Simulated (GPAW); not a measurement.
# Te2Pt (Moncheite): optical spectrum from first principles

Aim: the dielectric function of Te2Pt (Moncheite), and the optical constants that follow from it. The cell comes from an older database entry, whose edges can differ from later determinations, mostly by under a per cent.

Program: GPAW 26.7.0. Level of theory: DFT, PBE, plane-wave PAW (GPAW data sets), scalar-relativistic, RPA, optical limit. Results are calculated unless marked as measured.

The database entry behind the starting cell differs from later determinations by our own check (about 0.4 % short, ideal inner coordinate), so it need not match the best structure at ambient conditions.

**1. Set-up**

Symmetry: P-3m1, No. 164, trigonal system. Conventional cell: a = 4.010 Å, b = 4.010 Å, c = 5.201 Å, α = 90.00°, β = 90.00°, γ = 120.00°. Pt has 6 Te at 2.66 Å nearest. Nearest to Te lie 3 Pt at 2.66 Å. Farther neighbours and most contacts between anions are not listed.

Coordinates:

```
Pt Te
1.0
     4.01000    0.00000    0.00000
    -2.00500    3.47276    0.00000
     0.00000    0.00000    5.20100
Pt Te
1 2
Direct
  0.00000 0.00000 0.00000
  0.66667 0.33333 0.75000
  0.33333 0.66667 0.25000
```

**2. Ground state**

First the ground state: is it a metal or has it a gap?

This step: DFT, PBE, plane-wave PAW (GPAW data sets), scalar-relativistic, ground state (GPAW 26.7.0).

The input, gs.py:

```python
from ase import Atoms
from ase.dft.bandgap import bandgap
from gpaw import GPAW, PW, FermiDirac

atoms = Atoms(['Pt', 'Te', 'Te'],
              cell=[[4.010000000014, 0.000000000000, 0.000000000000],
                    [-2.005000000007, 3.472761869188, 0.000000000000],
                    [0.000000000000, 0.000000000000, 5.201000000000]],
              scaled_positions=[[0.000000000000, 0.000000000000, 0.000000000000],
                                [0.666666666667, 0.333333333333, 0.750000000000],
                                [0.333333333333, 0.666666666667, 0.250000000000]],
              pbc=[True, True, True])
atoms.calc = GPAW(mode=PW(450), xc='PBE', kpts={'size': (9, 9, 5), 'gamma': True},
                  occupations=FermiDirac(0.05), maxiter=150, txt='gs.txt')
print('energy (eV)', atoms.get_potential_energy())
print('Fermi level (eV)', atoms.calc.get_fermi_level())
print('valence electrons', atoms.calc.get_number_of_electrons())
print('gap (eV)', bandgap(atoms.calc, output=None)[0])
print('direct gap (eV)', bandgap(atoms.calc, direct=True, output=None)[0])
atoms.calc.write('gs.gpw')
```

The run is started by

```console
> OMP_NUM_THREADS=1 python gs.py
```

Numbers of over 12 decimals in the logs are rounded to 6 here.

What it wrote:

```text
__  _  _
 | _ |_)|_||  |
 |__||  | ||/\| - 26.7.0

Versions:
  Python: 3.12.14
  ASE:    3.29.0
  Numpy:  2.5.5
  Scipy:  1.18.1
  Libxc:  7.0.0

Input parameters:
  mode=PW(ecut=450.000000),
  kpts=MonkhorstPack(size=(9, 9, 5), gamma=True),
  maxiter=150,
  occupations=Occupations(name='fermi-dirac', width=0.05, fixmagmom=False),
  xc=XC(name='PBE')

Diagonalizing LCAO Hamiltonian
Converting LCAO to pw mode

             Te

         Te

       Pt

Atoms  # Å, Bohr magnetons
|   | symbol |         x |        y |        z |    initial magnetic moments |
| 0 |     Pt |  0.000000 | 0.000000 | 0.000000 | ( 0.0000,  0.0000,  0.0000) |
| 1 |     Te |  2.005000 | 1.157587 | 3.900750 | ( 0.0000,  0.0000,  0.0000) |
| 2 |     Te | -0.000000 | 2.315175 | 1.300250 | ( 0.0000,  0.0000,  0.0000) |

Unit cell  # Å
| periodic |         x |        y |        z |  lengths |     angles |
|      yes |  4.010000 | 0.000000 | 0.000000 | 4.010000 |  90.000000 |
|      yes | -2.005000 | 3.472762 | 0.000000 | 4.010000 |  90.000000 |
|      yes |  0.000000 | 0.000000 | 5.201000 | 5.201000 | 120.000000 |

Number of symmetries: 12
Symmetry operations  # r_c * U_cc + t_c -> r_c
|    | kind |            matrix            |
|  0 |  σ   |  1, 1, 0,  0,-1, 0,  0, 0, 1 |
|  1 |  S6  |  1, 1, 0, -1, 0, 0,  0, 0,-1 |
|  2 |  E   |  1, 0, 0,  0, 1, 0,  0, 0, 1 |
|  3 |  C2  |  1, 0, 0, -1,-1, 0,  0, 0,-1 |
|  4 |  C2  |  0, 1, 0,  1, 0, 0,  0, 0,-1 |
|  5 |  C3  |  0, 1, 0, -1,-1, 0,  0, 0, 1 |
|  6 |  S6  |  0,-1, 0,  1, 1, 0,  0, 0,-1 |
|  7 |  σ   |  0,-1, 0, -1, 0, 0,  0, 0, 1 |
|  8 |  σ   | -1, 0, 0,  1, 1, 0,  0, 0, 1 |
|  9 |  i   | -1, 0, 0,  0,-1, 0,  0, 0,-1 |
| 10 |  C3  | -1,-1, 0,  1, 0, 0,  0, 0, 1 |
| 11 |  C2  | -1,-1, 0,  0, 1, 0,  0, 0,-1 |

BZ-sampling:
  Number of BZ points: 405
  Number of IBZ points: 50

  Monkhorst-Pack size: [9, 9, 5]
  Monkhorst-Pack shift: [0, 0, 0]

K-points  # in reciprocal-cell coordinates
|     |                                coordinates |     weight |
|   0 | (  0.00000000,   0.00000000,   0.00000000) | 0.00246914 |
|   1 | (  0.00000000,   0.00000000,   0.20000000) | 0.00493827 |
|   2 | (  0.00000000,   0.00000000,   0.40000000) | 0.00493827 |
|   3 | (  0.11111111,   0.00000000,  -0.40000000) | 0.01481481 |
|   4 | (  0.11111111,   0.00000000,  -0.20000000) | 0.01481481 |
|   5 | (  0.11111111,   0.00000000,   0.00000000) | 0.01481481 |
|   6 | (  0.11111111,   0.00000000,   0.20000000) | 0.01481481 |
|   7 | (  0.11111111,   0.00000000,   0.40000000) | 0.01481481 |
|   8 | (  0.22222222,  -0.11111111,   0.00000000) | 0.01481481 |
|   9 | (  0.22222222,  -0.11111111,   0.20000000) | 0.02962963 |
| ... |                                            |            |
|  49 | (  0.44444444,   0.44444444,   0.40000000) | 0.02962963 |

Plane wave coefficients: 1583
Cutoff: 450.000000 eV

Spin-components: 1 (collinear spins)
Bands:           20
Projectors:      16
Spin-degeneracy: 2
Datatype:        complex128

Parallelization:
  kpt:    1
  domain: 1
  band:   1

Density:
  Valence electrons: 28.0
  Components: 1
  Grid points: [20 20 27]
  Charge: 0.0  # |e|

Potential:
  Grid points: [20 20 27]

species:
  Pt:
    name:    Platinum
    id:
    Z:       78.0
    valence: 16
    core:    62
    charge:  0.0  # [|e|]
    compensation charges:
      type: gauss
      rc: 0.41  # [Å]
      lmax: 2
    cutoffs:
      filter: 2.26  # [Å]
      core: 2.26  # [Å]
    projectors
    | kind |    occ | energy [eV] | rcut [Å] |
    |   6s |  1.000 |      -5.628 |    1.307 |
    |   5p |  6.000 |     -56.051 |    1.371 |
    |   6p |  0.000 |      -0.845 |    1.371 |
    |   5d |  9.000 |      -6.153 |    1.307 |
    |    s |        |      21.583 |    1.307 |
    |    d |        |      21.058 |    1.307 |

    Using partial waves for Pt as LCAO basis

  Te:
    name:    Tellurium
    id:
    Z:       52.0
    valence: 6
    core:    46
    charge:  0.0  # [|e|]
    compensation charges:
      type: gauss
      rc: 0.36  # [Å]
      lmax: 2
    cutoffs:
      filter: 2.09  # [Å]
      core: 3.17  # [Å]
    projectors
    | kind |    occ | energy [eV] | rcut [Å] |
    |   5s |  2.000 |     -15.089 |    1.180 |
    |   5p |  4.000 |      -5.955 |    1.196 |
    |    s |        |      12.123 |    1.180 |
    |    p |        |      21.256 |    1.196 |
    |    d |        |       0.000 |    1.238 |

    Using partial waves for Te as LCAO basis

Reference energy: -869956.729635  # eV

eigensolver:
  PPCG
  Converge bands: occupied
  niter=2

density mixing:
  MSR1-Mixer
  Pratt-step length: 0.05
  Maximum mixing coefficient: 0.75
  Old densities: 10
  SVD Regularization: 0.005
  Good broyden scale: 1.0
  Trust region scale: 1.0
  Backstep threshold: 4.0
  History deletion threshold: 6.0
  Fourier metric: weight=20.0, sigma=0.015

occupation numbers:
  Fermi-Dirac:
    width: 0.0500  # eV

poisson solver:
  ecut: 3600.000000  # eV

xc functional:
  name: PBE with 2 nearest neighbor stencil

convergence criteria:
- Maximum [total energy] change in last 3 cyles: 0.0005 eV / valence electron
- Maximum integral of absolute [dens]ity change: 0.0001 electrons / valence electron
- Maximum integral of absolute [eigenst]ate change: 4e-08 eV^2 / valence electron
maximum number of iterations: 150

SCF iterations
|iter     |      energy | eigst |  dens |
|iter:   1||  -14.383117 | +0.28 |       |
|iter:   2||  -14.244974 | -1.74 | -1.16 |
|iter:   3||  -13.938297 | -1.88 | -1.21 |
|iter:   4||  -13.909518 | -3.01 | -1.58 |
|iter:   5||  -13.905600 | -3.35 | -2.01 |
|iter:   6||  -13.905621c| -4.28 | -2.61 |
|iter:   7||  -13.905691c| -5.05 | -3.14 |
|iter:   8||  -13.905698c| -6.21 | -3.77 |
|iter:   9||  -13.905698c| -7.65c| -4.59c|

Converged in 9 steps
SCF loop duration: 16.564 s (1.840 s/step)
Energy contributions relative to reference atoms: (reference = -869956.729635)

Energy contributions:
  Kinetic:          16.706073
  Coulomb:         -16.214763
  Zero:             -0.345724
  External:          0.000000
  Xc:              -14.047777
  Entropy:          -0.007015
  Spinorbit:         0.000000
  ----------------------------
  Free energy:     -13.909206
  Extrapolated:    -13.905698

dipole moment: (-6.888338, -11.930952, -17.868453)  # |e|*Ang

Fermi level: 8.961
Eigenvalues  # (at kpt = [0.000, 0.000, 0.000])
| band index |      eig [eV] | occ [0-2] |
|          0 |       -44.799 |     2.000 |
|        ... |               |           |
|          5 |         2.036 |     2.000 |
|          6 |         2.836 |     2.000 |
|          7 |         2.836 |     2.000 |
|          8 |         4.890 |     2.000 |
|          9 |         4.890 |     2.000 |
|         10 |         6.185 |     2.000 |
|         11 |         8.356 |     2.000 |
|         12 |         8.356 |     2.000 |
|         13 |        10.093 |     0.000 |
|         14 |        10.093 |     0.000 |
|         15 |        10.291 |     0.000 |
|         16 |        11.673 |     0.000 |
|         17 |        13.368 |     0.000 |
|         18 |        14.823 |     0.000 |
|         19 |        14.823 |     0.000 |

No gap
No difference between direct/indirect transitions

--- standard output ---
energy (eV) -13.905698
Fermi level (eV) 8.961369
valence electrons 28.0
gap (eV) 0.0
direct gap (eV) 0.0
```

Run time: 18 s. Hardware: 1 thread of Arm Neoverse V2, shared host; peak memory 0.17 GiB.

This step gave:

| Property | Result |
| --- | --- |
| energy | -13.91 eV |
| Fermi energy | 8.961 eV |
| electrons | 28 |

There are states at the Fermi level within the smearing, so the occupations stay smeared and the carriers get a Drude term.

**3. Bands for the response**

The response needs many more empty bands than the density does.

This step: DFT, PBE, plane-wave PAW (GPAW data sets), scalar-relativistic, bands at fixed density (GPAW 26.7.0).

The input, nscf.py:

```python
from ase.dft.bandgap import bandgap
from gpaw import GPAW, FermiDirac

calc = GPAW('gs.gpw').fixed_density(kpts={'size': (15, 15, 9), 'gamma': True}, nbands=56, convergence={'bands': 50},
                                    occupations=FermiDirac(0.05), txt='nscf.txt')
print('gap (eV)', bandgap(calc, output=None)[0])
print('direct gap (eV)', bandgap(calc, direct=True, output=None)[0])
print('top band over the Fermi level (eV)', min(calc.get_eigenvalues(kpt=k)[49] for k in range(len(calc.get_ibz_k_points()))) - calc.get_fermi_level())
calc.write('full.gpw', mode='all')
```

The run is started by

```console
> OMP_NUM_THREADS=1 python nscf.py
```

What it wrote:

```text
Diagonalizing LCAO Hamiltonian
Converting LCAO to pw mode
convergence criteria:
- Maximum integral of absolute [eigenst]ate change: 4e-08 eV^2 / valence electron
maximum number of iterations: 150

SCF iterations
|iter     |      energy | eigst |  dens |
|iter:   1||             | +3.52 |       |
|iter:   2||             | +2.25 |       |
|iter:   3||             | +1.24 |       |
|iter:   4||             | +0.12 |       |
|iter:   5||             | -0.75 |       |
|iter:   6||             | -1.59 |       |
|iter:   7||             | -2.23 |       |
|iter:   8||             | -2.98 |       |
|iter:   9||             | -3.56 |       |
|iter:  10||             | -4.22 |       |
|iter:  11||             | -4.74 |       |
|iter:  12||             | -5.33 |       |
|iter:  13||             | -5.80 |       |
|iter:  14||             | -6.38 |       |
|iter:  15||             | -6.86 |       |
|iter:  16||             | -7.35 |       |
|iter:  17||             | -7.68c|       |
SCF steps: 17
  __  _  _
 | _ |_)|_||  |
 |__||  | ||/\| - 26.7.0

Versions:
  Python: 3.12.14
  ASE:    3.29.0
  Numpy:  2.5.5
  Scipy:  1.18.1
  Libxc:  7.0.0

Input parameters:
  mode=PW(ecut=450.000000),
  convergence={'bands': 50},
  gpts=array([20, 20, 27]),
  kpts=MonkhorstPack(size=(15, 15, 9), gamma=True),
  maxiter=150,
  nbands=56,
  occupations=Occupations(name='fermi-dirac', width=0.05, fixmagmom=False),
  parallel={},
  xc=XC(name='PBE')

--- standard output ---
gap (eV) 0.0
direct gap (eV) 0.0
top band over the Fermi level (eV) 26.331189
```

Elapsed: 5.6 min, on 1 thread; peak memory 0.52 GiB.

**4. Dielectric function, RPA**

Transitions between filled and empty bands, summed over the zone, give the optical response, so mesh, band count and broadening shape it.

The induced potential is part of this response.

This step: DFT, PBE, plane-wave PAW (GPAW data sets), scalar-relativistic, RPA, optical limit (GPAW 26.7.0).

The input, df.py:

```python
from gpaw.response.df import DielectricFunction

df = DielectricFunction('full.gpw', frequencies={'type': 'nonlinear', 'domega0': 0.03, 'omega2': 8},
                        ecut=50,
                        eta=0.1,
                        nbands=50,
                        rate=0.1,
                        txt='df.txt')
for direction in ['x', 'z']:
    df.get_dielectric_function(xc='RPA', direction=direction, filename=f'df_{direction}.csv')
```

The run is started by

```console
> OMP_NUM_THREADS=1 python df.py
```

What it wrote:

```text
Using integrator: PointIntegrator
NonLinearFrequencyDescriptor(from 0.000 to 85.358 eV, 526 points)
Nonperiodic BCs:  [False False False]
Using integrator: PointIntegrator
NonLinearFrequencyDescriptor(from 0.000 to 85.358 eV, 526 points)
Nonperiodic BCs:  [False False False]
Using integrator: PointIntegrator

Calculating chi0 body with:
    Ground state adapter containing:
    Number of spins: 1
    Number of kpoints: 2025
    Number of irreducible kpoints: 211
    Number of completely occupied states: 11
    Number of partially occupied states: 16

    Linear response parametrization:
    q_c: [0.0, 0.0, 0.0]
    Number of frequency points: 526
    Planewave cutoff: 50.0
    Number of bands: 50
    Number of planewaves: 59
    Broadening (eta): 0.1

Integrating chi0 body.

Symmetries of q_c:
    Direct symmetries (Uq -> q): 12
    Indirect symmetries (TUq -> q): 0
In total 12 allowed symmetries.

211 groups of equivalent kpoints. 89.580247% reduction.

Integral kind: spectral function

Calculating chi0 optical extensions with:
    Ground state adapter containing:
    Number of spins: 1
    Number of kpoints: 2025
    Number of irreducible kpoints: 211
    Number of completely occupied states: 11
    Number of partially occupied states: 16

    Linear response parametrization:
    Number of frequency points: 526
    Planewave cutoff: 50.0
    Number of bands: 50
    Number of planewaves: 59
    Broadening (eta): 0.1
Integrating chi0 head and wings.

Symmetries of q_c:
    Direct symmetries (Uq -> q): 12
    Indirect symmetries (TUq -> q): 0
In total 12 allowed symmetries.

211 groups of equivalent kpoints. 89.580247% reduction.

Integral kind: spectral function wings

Calculating drude chi0 with:
    Number of frequency points:526
    Plasma frequency decay rate: 0.1 eV

    Ground state adapter containing:
    Number of spins: 1
    Number of kpoints: 2025
    Number of irreducible kpoints: 211
    Number of completely occupied states: 11
    Number of partially occupied states: 16

Symmetries of q_c:
    Direct symmetries (Uq -> q): 12
    Indirect symmetries (TUq -> q): 0
In total 12 allowed symmetries.

211 groups of equivalent kpoints. 89.580247% reduction.

Integral kind: intraband
Plasma frequency:
[[4.43-0.j 0.  +0.j 0.  +0.j]
 [0.  +0.j 4.43-0.j 0.  +0.j]
 [0.  +0.j 0.  +0.j 4.09-0.j]]
```

Wall time 49 s (1 thread); peak memory 0.34 GiB.

The Im ε has structure finer than the step of the table below, so its rows give means over 1 eV, whole bins alone (the curve runs from 0.305 to 25.0 eV). Peaks (eV: height): E ∥ x 1.6: 34.7; E ∥ z 2.3: 23.8.

Sum at mesh points, not converged in k. Table of Im ε by photon energy; means over each step:

```csv
photon energy (eV),E ∥ x,E ∥ z
1,40.6,24.7
2,26.1,20.7
3,10.8,12.6
4,6.87,6.59
5,6.67,6.14
6,6.58,4.49
7,5.66,3.11
8,3.36,2.85
9,2.75,3.15
10,2.88,2.92
11,2.33,2.43
12,1.69,1.87
13,1.34,1.47
14,1.18,1.27
15,1.03,1.15
16,0.840,0.981
17,0.642,0.806
18,0.556,0.642
19,0.425,0.522
20,0.383,0.423
21,0.351,0.376
22,0.315,0.334
23,0.273,0.328
24,0.233,0.318
```

Values under 1 per cm are given as 1; sum at mesh points, not converged in k. Absorption coefficient against photon energy:

```csv
photon energy (eV),E ∥ x (1/cm),E ∥ z (1/cm)
1.01,4.7e5,3.4e5
1.99,8.3e5,5.7e5
3.02,9.1e5,9.1e5
3.98,8.0e5,8.0e5
4.98,9.4e5,1.0e6
6.02,1.1e6,1.0e6
6.99,1.4e6,1.0e6
8.03,1.4e6,9.5e5
9.02,1.3e6,1.1e6
10.03,1.5e6,1.4e6
11.03,1.6e6,1.4e6
12.02,1.5e6,1.5e6
13.00,1.5e6,1.4e6
14.04,1.4e6,1.3e6
14.96,1.4e6,1.3e6
16.03,1.4e6,1.3e6
16.96,1.2e6,1.2e6
18.05,1.1e6,1.1e6
18.97,9.5e5,9.9e5
20.06,8.2e5,8.2e5
20.95,7.5e5,7.3e5
22.02,6.7e5,6.2e5
23.01,5.8e5,5.9e5
24.04,4.7e5,5.8e5
```

Sum at mesh points, not converged in k. Table of loss function −Im 1/ε at q → 0 by energy loss; read off at these points:

```csv
energy loss (eV),E ∥ x,E ∥ z
1.0,0.0252,0.0459
2.0,0.0362,0.0455
3.0,0.0712,0.0719
4.0,0.143,0.167
5.0,0.158,0.150
6.0,0.144,0.203
7.0,0.157,0.303
8.0,0.220,0.338
9.0,0.327,0.324
10.0,0.296,0.324
11.0,0.325,0.378
12.0,0.411,0.447
13.0,0.535,0.591
14.0,0.669,0.719
15.0,0.771,0.805
16.0,0.922,0.952
17.0,1.26,1.19
18.0,1.61,1.56
19.0,2.35,1.83
20.0,2.58,2.16
20.3,2.58,2.24
21.0,2.53,1.98
22.0,2.40,1.68
23.0,2.03,1.30
24.0,1.56,1.17
```

The Im ε, E ∥ x has structure finer than the step of the table below, so its rows give means over 1 eV, whole bins alone (the curve runs from 0.305 to 25.0 eV). Peaks (eV: height): without local fields 1.6: 36.9; with local fields 1.6: 34.7.

Sum at mesh points, not converged in k. Table of Im ε, E ∥ x by photon energy; means over each step:

```csv
photon energy (eV),without local fields,with local fields
1,41.9,40.6
2,27.4,26.1
3,11.0,10.8
4,7.04,6.87
5,6.85,6.67
6,6.77,6.58
7,6.01,5.66
8,3.70,3.36
9,3.18,2.75
10,3.35,2.88
11,2.56,2.33
12,1.93,1.69
13,1.55,1.34
14,1.21,1.18
15,0.938,1.03
16,0.766,0.840
17,0.581,0.642
18,0.487,0.556
19,0.383,0.425
20,0.359,0.383
21,0.321,0.351
22,0.281,0.315
23,0.236,0.273
24,0.201,0.233
```

Sum at mesh points, not converged in k. Table of reflectivity at normal incidence by photon energy; read off at these points:

```csv
photon energy (eV),E ∥ x (%),E ∥ z (%)
1.0,65.1,56.2
2.0,62.8,50.6
2.3,63.7,56.6
2.8,62.4,58.8
3.0,59.3,56.4
4.0,38.9,41.0
5.0,36.5,40.6
6.0,35.7,35.5
7.0,41.4,34.5
7.8,48.3,22.4
8.0,44.5,21.4
9.0,32.0,22.8
10.0,33.1,30.1
11.0,37.4,28.6
11.6,39.3,30.4
12.0,38.5,31.3
13.0,35.5,27.2
14.0,31.8,25.2
15.0,31.7,24.0
16.0,32.3,24.0
17.0,32.3,24.2
18.0,27.9,23.4
19.0,25.2,18.7
20.0,19.5,15.5
21.0,15.7,11.6
22.0,13.4,8.59
23.0,10.6,6.15
24.0,8.12,5.31
```

From ε follow the optical constants at some laser and lamp lines:

```csv
wavelength (nm),n x,k x,R (%) x,1/α x,n z,k z,R (%) z,1/α z
1550,4.98,4.723,65.7,26 nm,3.37,4.211,63.4,29 nm
800,4.34,3.974,60.8,16 nm,3.69,2.513,47.9,25 nm
532,2.50,3.929,63.9,11 nm,3.26,3.495,57.1,12 nm
450,1.87,3.474,63.2,10 nm,2.33,3.416,59.1,10 nm
308,1.74,1.964,38.8,12 nm,1.43,1.879,39.4,13 nm
248,1.70,1.851,36.5,11 nm,1.58,1.998,40.6,9.9 nm
193,1.56,1.967,40.1,7.8 nm,1.22,1.669,36.7,9.2 nm
```

In reflection the computed colour is light grey: x = 0.308, y = 0.328, luminous reflectivity 59 %.

**5. Results**

In words: At this level (PBE, RPA) Te2Pt is a metal. The mesh is too coarse to trust the carriers' weight, the reflectivity or the colour to better than tens of per cent. In reflection the computed colour is light grey: x = 0.308, y = 0.328, luminous reflectivity 59 %. The carriers' damping of 0.1 eV is typed, not computed; it shapes the response at the lowest energies. Spin-orbit coupling is left out although heavy atoms are present. In this version of GPAW the matrix elements of the optical limit are incomplete, which can lower ε − 1 by up to a tenth where first-row anions or d states rule, and shift it by more in d metals. GPAW's carrier term has the form −ωp²/(ω + i·rate)², which damps like twice the rate and fails at low energy, so the curves leave the lowest energies out. The sum runs over mesh points 0.13 Å⁻¹ apart with no interpolation, so peaks are partly noise of the mesh, and the Drude plasma energy, a sum over the Fermi surface, isn't converged.

[Machine, clock and banner lines and Python warnings are left out of the logs.]

[Logs are printed without paths, hosts, clocks, repeated set-up lines and the standing remarks that a program may print on its own settings, such as how far it seeks lower states.]

[Hosts, paths, dates, database ids (printed as entryN), source tags and the programs' standing remarks are cut or masked in the printed files.]
